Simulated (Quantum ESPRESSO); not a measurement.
# MgS (Fm-3m): a volume series of phonon spectra, part 2 of 9

Which modes of MgS drive its thermal expansion?

Measurements to reproduce:
- heat capacity C_P per formula unit 45.6 J/mol/K near room temperature (given in “High-Throughput Prediction of Finite-Temperature Properties using the Quasi-Harmonic Approximation”, 2016, arXiv:1603.06924)

Quantum ESPRESSO 7.5; DFT PBEsol, scalar-relativistic, plane waves, GBRV ultrasoft pseudopotentials.

So far. Step 2 (Probe on a coarse mesh): The start is under -1.9 GPa at this level and looks like an insulator or semiconductor on this mesh.

## Step 3: Finding the static equilibrium

The vibrations must be taken about the equilibrium of this functional, not about the starting cell, so the structure is relaxed.

File relax.in:

```
&control
   calculation = 'vc-relax'
   prefix = 'x'
   outdir = './tmp'
   pseudo_dir = './pseudo'
   tprnfor = .true.
   tstress = .true.
   forc_conv_thr = 2.0d-05
   etot_conv_thr = 1.0d-07
   nstep = 40
/
&system
   ibrav = 0
   nat = 2
   ntyp = 2
   ecutwfc = 34.0
   ecutrho = 204.0
   occupations = 'fixed'
   nbnd = 10
/
&electrons
   conv_thr = 1.0d-11
   mixing_beta = 0.7
   electron_maxstep = 100
/
&ions
/
&cell
   press_conv_thr = 0.1
/
ATOMIC_SPECIES
 Mg     24.3050  Mg.upf
 S      32.0600  S.upf
CELL_PARAMETERS angstrom
     0.000000000    2.601650000    2.601650000
     2.601650000    0.000000000    2.601650000
     2.601650000    2.601650000    0.000000000
ATOMIC_POSITIONS crystal
 Mg     0.000000000   0.000000000   0.000000000
 S      0.500000000   0.500000000   0.500000000
K_POINTS automatic
 8 8 8 0 0 0
```

The run is started by

```bash
OMP_NUM_THREADS=1 mpirun -n 8 pw.x -nk 8 -in relax.in > relax.out
```

Log:

```text
[banner, memory and clock lines left out]
Program PWSCF v.7.5

     Message from routine setup:
     using ibrav=0 with symmetry is DISCOURAGED, use correct ibrav instead

     G-vector sticks info

     bravais-lattice index     =            0
     lattice parameter (alat)  =       6.9528  a.u.
     unit-cell volume          =     237.6694 (a.u.)^3
     number of atoms/cell      =            2
     number of atomic types    =            2
     number of electrons       =        16.00
     number of Kohn-Sham states=           10
     kinetic-energy cutoff     =      34.0000  Ry
     charge density cutoff     =     204.0000  Ry
     scf convergence threshold =      1.0E-11
     mixing beta               =       0.7000
     number of iterations used =            8  plain     mixing
     energy convergence thresh.=      1.0E-07
     force convergence thresh. =      2.0E-05
     press convergence thresh. =      1.0E-01
     Exchange-correlation= SLA  PW   PSX  PSC
                           (   1   4  10   8   0   0   0)
     nstep                     =           40

     celldm(1)=   6.952848  celldm(2)=   0.000000  celldm(3)=   0.000000
     celldm(4)=   0.000000  celldm(5)=   0.000000  celldm(6)=   0.000000

     crystal axes: (cart. coord. in units of alat)
               a(1) = (   0.000000   0.707107   0.707107 )
               a(2) = (   0.707107   0.000000   0.707107 )
               a(3) = (   0.707107   0.707107   0.000000 )

     reciprocal axes: (cart. coord. in units 2 pi/alat)
               b(1) = ( -0.707107  0.707107  0.707107 )
               b(2) = (  0.707107 -0.707107  0.707107 )
               b(3) = (  0.707107  0.707107 -0.707107 )

     PseudoPot. # 1 for Mg read from file:
     ./pseudo/Mg.upf
     Pseudo is Ultrasoft, Zval = 10.0
     Using radial grid of  821 points,  7 beta functions with:
                l(1) =   0
                l(2) =   0
                l(3) =   0
                l(4) =   1
                l(5) =   1
                l(6) =   2
                l(7) =   2
     Q(r) pseudized with  8 coefficients,  rinner =    1.200   1.200   1.200
                                                       1.200   1.200

     PseudoPot. # 2 for S  read from file:
     ./pseudo/S.upf
     Pseudo is Ultrasoft + core correction, Zval =  6.0
     Using radial grid of  907 points,  6 beta functions with:
                l(1) =   0
                l(2) =   0
                l(3) =   1
                l(4) =   1
                l(5) =   2
                l(6) =   2
     Q(r) pseudized with  8 coefficients,  rinner =    1.300   1.300   1.300
                                                       1.300   1.300

     atomic species   valence    mass     pseudopotential
     Mg               10.00    24.30500     Mg( 1.00)
     S                 6.00    32.06000     S ( 1.00)

     48 Sym. Ops., with inversion, found

   Cartesian axes

     site n.     atom                  positions (alat units)
         1        Mg     tau(   1) = (   0.0000000   0.0000000   0.0000000  )
         2        S      tau(   2) = (   0.7071068   0.7071068   0.7071068  )

     number of k points=    29
                       cart. coord. in units 2pi/alat
        k(    1) = (   0.0000000   0.0000000   0.0000000), wk =   0.0039062
        k(    2) = (   0.0883883   0.0883883  -0.0883883), wk =   0.0312500
        k(    3) = (   0.1767767   0.1767767  -0.1767767), wk =   0.0312500
        k(    4) = (   0.2651650   0.2651650  -0.2651650), wk =   0.0312500
        k(    5) = (  -0.3535534  -0.3535534   0.3535534), wk =   0.0156250
        k(    6) = (   0.1767767   0.0000000   0.0000000), wk =   0.0234375
        k(    7) = (   0.2651650   0.0883883  -0.0883883), wk =   0.0937500
        k(    8) = (   0.3535534   0.1767767  -0.1767767), wk =   0.0937500
        k(    9) = (  -0.2651650  -0.4419417   0.4419417), wk =   0.0937500
        k(   10) = (  -0.1767767  -0.3535534   0.3535534), wk =   0.0937500
        k(   11) = (  -0.0883883  -0.2651650   0.2651650), wk =   0.0937500
        k(   12) = (   0.0000000  -0.1767767   0.1767767), wk =   0.0468750
        k(   13) = (   0.3535534   0.0000000   0.0000000), wk =   0.0234375
        k(   14) = (   0.4419417   0.0883883  -0.0883883), wk =   0.0937500
        k(   15) = (  -0.1767767  -0.5303301   0.5303301), wk =   0.0937500
        k(   16) = (  -0.0883883  -0.4419417   0.4419417), wk =   0.0937500
[...]
Dense  grid:    11647 G-vectors     FFT dimensions: (  32,  32,  32)

     Smooth grid:     6375 G-vectors     FFT dimensions: (  25,  25,  25)

     Initial potential from superposition of free atoms

     starting charge      15.6997, renormalised to      16.0000
     Starting wfcs are    9 randomized atomic wfcs +    1 random wfcs

     per-process dynamical memory:    22.7 Mb

     Self-consistent Calculation

     iteration #  1     ecut=    34.00 Ry     beta= 0.70
     Davidson diagonalization with overlap
     ethr =  1.00E-02,  avg # of iterations =  5.1

     Threshold (ethr) on eigenvalues was too large:
     Diagonalizing with lowered threshold

     Davidson diagonalization with overlap
     ethr =  9.93E-04,  avg # of iterations =  1.2

     total energy              =    -149.29966220 Ry
     estimated scf accuracy    <       0.15665620 Ry

     iteration #  2     ecut=    34.00 Ry     beta= 0.70
     Davidson diagonalization with overlap
     ethr =  9.79E-04,  avg # of iterations =  2.6

     total energy              =    -149.34103467 Ry
     estimated scf accuracy    <       0.02295320 Ry

     iteration #  3     ecut=    34.00 Ry     beta= 0.70
     Davidson diagonalization with overlap
     ethr =  1.43E-04,  avg # of iterations =  2.5

     total energy              =    -149.34499591 Ry
     estimated scf accuracy    <       0.00047527 Ry

     iteration #  4     ecut=    34.00 Ry     beta= 0.70
     Davidson diagonalization with overlap
     ethr =  2.97E-06,  avg # of iterations =  4.2

     total energy              =    -149.34503058 Ry
     estimated scf accuracy    <       0.00001518 Ry

     iteration #  5     ecut=    34.00 Ry     beta= 0.70
     Davidson diagonalization with overlap
     ethr =  9.49E-08,  avg # of iterations =  2.5

     total energy              =    -149.34503438 Ry
     estimated scf accuracy    <       0.00000019 Ry

     iteration #  6     ecut=    34.00 Ry     beta= 0.70
     Davidson diagonalization with overlap
     ethr =  1.19E-09,  avg # of iterations =  4.6

     total energy              =    -149.34503456 Ry
     estimated scf accuracy    <       0.00000002 Ry

[...]
l(1) =   0
                l(2) =   0
                l(3) =   1
                l(4) =   1
                l(5) =   2
                l(6) =   2
     Q(r) pseudized with  8 coefficients,  rinner =    1.300   1.300   1.300
[...]
atomic species   valence    mass     pseudopotential
     Mg               10.00    24.30500     Mg( 1.00)
     S                 6.00    32.06000     S ( 1.00)

     48 Sym. Ops., with inversion, found

   Cartesian axes

     site n.     atom                  positions (alat units)
         1        Mg     tau(   1) = (  -0.0000000   0.0000000  -0.0000000  )
         2        S      tau(   2) = (   0.7018880   0.7018880   0.7018880  )

     number of k points=    29
                       cart. coord. in units 2pi/alat
[...]
k(   22) = (   0.3561822   0.1780911  -0.0000000), wk =   0.0937500
        k(   23) = (  -0.2671367  -0.4452278   0.6233189), wk =   0.1875000
        k(   24) = (  -0.1780911  -0.3561822   0.5342733), wk =   0.0937500
        k(   25) = (  -0.1780911  -0.5342733   0.7123644), wk =   0.0937500
        k(   26) = (  -0.0890456  -0.4452278   0.6233189), wk =   0.1875000
        k(   27) = (   0.0000000  -0.3561822   0.5342733), wk =   0.0937500
        k(   28) = (  -0.7123644   0.1780911  -0.0000000), wk =   0.0468750
        k(   29) = (  -0.7123644   0.3561822  -0.0000000), wk =   0.0234375

     Dense  grid:    11575 G-vectors     FFT dimensions: (  32,  32,  32)

     Smooth grid:     6231 G-vectors     FFT dimensions: (  25,  25,  25)

     Initial potential from superposition of free atoms

     starting charge      15.6997, renormalised to      16.0000
     Starting wfcs are    9 randomized atomic wfcs +    1 random wfcs

     per-process dynamical memory:    26.3 Mb

     Self-consistent Calculation

[...]
c_bands:  1 eigenvalues not converged
[...]
total energy              =    -149.30091809 Ry
[...]
iteration #  2     ecut=    34.00 Ry     beta= 0.70
     Davidson diagonalization with overlap
     ethr =  9.64E-04,  avg # of iterations =  2.0

     total energy              =    -149.34152063 Ry
     estimated scf accuracy    <       0.02094502 Ry

     iteration #  3     ecut=    34.00 Ry     beta= 0.70
     Davidson diagonalization with overlap
     ethr =  1.31E-04,  avg # of iterations =  2.0

     total energy              =    -149.34505250 Ry
     estimated scf accuracy    <       0.00045845 Ry

     iteration #  4     ecut=    34.00 Ry     beta= 0.70
     Davidson diagonalization with overlap
     ethr =  2.87E-06,  avg # of iterations =  3.3

     total energy              =    -149.34508074 Ry
     estimated scf accuracy    <       0.00001246 Ry

     iteration #  5     ecut=    34.00 Ry     beta= 0.70
     Davidson diagonalization with overlap
     ethr =  7.79E-08,  avg # of iterations =  2.1

     total energy              =    -149.34508310 Ry
     estimated scf accuracy    <       0.00000024 Ry

     iteration #  6     ecut=    34.00 Ry     beta= 0.70
     Davidson diagonalization with overlap
     ethr =  1.52E-09,  avg # of iterations =  3.6

     total energy              =    -149.34508321 Ry
     estimated scf accuracy    <          1.4E-09 Ry

     iteration #  7     ecut=    34.00 Ry     beta= 0.70
     Davidson diagonalization with overlap
     ethr =  8.44E-12,  avg # of iterations =  4.9

     total energy              =    -149.34508321 Ry
     estimated scf accuracy    <          1.5E-10 Ry

     iteration #  8     ecut=    34.00 Ry     beta= 0.70
     Davidson diagonalization with overlap
     ethr =  9.60E-13,  avg # of iterations =  2.4

     total energy              =    -149.34508321 Ry
     estimated scf accuracy    <          4.1E-11 Ry

     iteration #  9     ecut=    34.00 Ry     beta= 0.70
     Davidson diagonalization with overlap
     ethr =  2.55E-13,  avg # of iterations =  2.0

     End of self-consistent calculation

          k = 0.0000 0.0000 0.0000 (   749 PWs)   bands (ev):

[...]
k = 0.0890 0.0890-0.0890 (   785 PWs)   bands (ev):

[...]
k = 0.1781 0.1781-0.1781 (   784 PWs)   bands (ev):

[...]
k = 0.2671 0.2671-0.2671 (   775 PWs)   bands (ev):

[...]
k = 0.1781 0.0000 0.0000 (   777 PWs)   bands (ev):

[...]
k = 0.2671 0.0890-0.0890 (   791 PWs)   bands (ev):

[...]
k = 0.3562 0.1781-0.1781 (   783 PWs)   bands (ev):

[...]
k = 0.0000-0.1781 0.1781 (   775 PWs)   bands (ev):

[...]
k = 0.3562 0.0000 0.0000 (   769 PWs)   bands (ev):

[...]
k = 0.4452 0.0890-0.0890 (   782 PWs)   bands (ev):

[...]
k =-0.1781-0.5343 0.5343 (   777 PWs)   bands (ev):

[...]
k =-0.0890-0.4452 0.4452 (   775 PWs)   bands (ev):

[...]
k = 0.0000-0.3562 0.3562 (   784 PWs)   bands (ev):

[...]
k = 0.5343 0.0000-0.0000 (   777 PWs)   bands (ev):

[...]
k =-0.0890-0.6233 0.6233 (   772 PWs)   bands (ev):

[...]
k =-0.0000-0.5343 0.5343 (   762 PWs)   bands (ev):

[...]
k =-0.7124 0.0000 0.0000 (   790 PWs)   bands (ev):

[...]
k = 0.3562 0.1781-0.0000 (   784 PWs)   bands (ev):

   -67.8971 -34.8578 -34.8548 -34.8539  -5.4432   3.2642   4.9076   5.7241
    12.2527  12.7675

          k =-0.2671-0.4452 0.6233 (   780 PWs)   bands (ev):

   -67.8970 -34.8589 -34.8557 -34.8545  -4.9939   2.3832   4.3467   5.3966
    12.0298  12.7468

          k =-0.1781-0.3562 0.5343 (   782 PWs)   bands (ev):

   -67.8970 -34.8594 -34.8561 -34.8550  -4.7770   1.9683   4.1979   5.2295
    11.9803  12.4589

          k =-0.1781-0.5343 0.7124 (   772 PWs)   bands (ev):

   -67.8969 -34.8588 -34.8558 -34.8549  -4.8472   2.5385   4.3012   4.7755
    10.7759  12.0181

          k =-0.0890-0.4452 0.6233 (   769 PWs)   bands (ev):

   -67.8969 -34.8582 -34.8567 -34.8554  -4.6244   2.5153   3.4823   4.6125
    11.1203  13.2368

          k = 0.0000-0.3562 0.5343 (   773 PWs)   bands (ev):

   -67.8969 -34.8582 -34.8570 -34.8550  -4.6934   2.5889   3.3080   4.9174
    11.6601  13.6048

          k =-0.7124 0.1781-0.0000 (   770 PWs)   bands (ev):

   -67.8969 -34.8588 -34.8564 -34.8560  -4.5702   2.3295   4.0821   4.2978
    10.2285  11.7460

          k =-0.7124 0.3562-0.0000 (   772 PWs)   bands (ev):

   -67.8969 -34.8577 -34.8577 -34.8560  -4.5444   3.0650   3.0650   3.9839
    11.7244  14.2845

     highest occupied, lowest unoccupied level (ev):     6.4368    9.1867

!    total energy              =    -149.34508321 Ry
     estimated scf accuracy    <          2.2E-14 Ry

     The total energy is the sum of the following terms:
     one-electron contribution =     -97.70684755 Ry
     hartree contribution      =      50.77175574 Ry
     xc contribution           =     -25.12611914 Ry
     ewald contribution        =     -77.28387227 Ry

     convergence has been achieved in   9 iterations

     Forces acting on atoms (cartesian axes, Ry/au):

     atom    1 type  1   force =    -0.00000000   -0.00000000    0.00000000
     atom    2 type  2   force =     0.00000000    0.00000000   -0.00000000

     Total force =     0.000000     Total SCF correction =     0.000000

     Computing stress (Cartesian axis) and pressure

          total   stress  (Ry/bohr**3)                   (kbar)     P=       -2.40
  -0.00001630   0.00000000   0.00000000           -2.40        0.00        0.00
   0.00000000  -0.00001630   0.00000000            0.00       -2.40        0.00
  -0.00000000   0.00000000  -0.00001630           -0.00        0.00       -2.40

     XML data file, charge density, pseudopotentials, collected wavefunctions
```

It took 4.9 s on 8 MPI ranks of Arm Neoverse V1, shared host; 39 s of CPU time.

The steps of the relaxation:

```csv
step,energy less that of the first step (eV),largest force (eV/Å),volume (Å³)
1,0.0000,0.0000,35.22
2,-0.0033,0.0000,34.87
3,-0.0048,0.0000,34.44
4,-0.0048,0.0000,34.44
5,-0.0007,0.0000,34.44
```

```
conventional cell, symmetrised  before  after  change
                         a (Å)   5.203  5.165  -0.7 %
                         b (Å)   5.203  5.165  -0.7 %
                         c (Å)   5.203  5.165  -0.7 %
              volume (Å³/atom)   17.61  17.22  -2.2 %
```

The relaxed structure:

```cif
data_structure
_symmetry_space_group_name_H-M 'P 1'
_symmetry_Int_Tables_number 1
_cell_length_a 3.6521
_cell_length_b 3.6521
_cell_length_c 3.6521
_cell_angle_alpha 60.000
_cell_angle_beta 60.000
_cell_angle_gamma 60.000
_cell_volume 34.44
loop_
_atom_site_label
_atom_site_type_symbol
_atom_site_fract_x
_atom_site_fract_y
_atom_site_fract_z
_atom_site_occupancy
Mg1 Mg 0.00000 0.00000 0.00000 1
S2 S 0.50000 0.50000 0.50000 1
```

Numbers from this step:

```yaml
volume_per_atom: 17.22 Å³
pressure: -0.24 GPa
gap_on_the_k_mesh: 2.750 eV
```

After the last step pw.x solved the final cell once more on a basis chosen for it, which moves the energy without moving the atoms.

[end of part 2 of 9]

[Logs are printed without paths, hosts, clocks, repeated set-up lines and the standing remarks that a program may print on its own settings, such as how far it seeks lower states.]

[Hosts, paths, dates, database ids (printed as entryN), source tags and the programs' standing remarks are cut or masked in the printed files.]

[A step with changed settings may run another functional than the one named; its input shows which.]

[Of the runs on displaced cells, only some may be shown.]
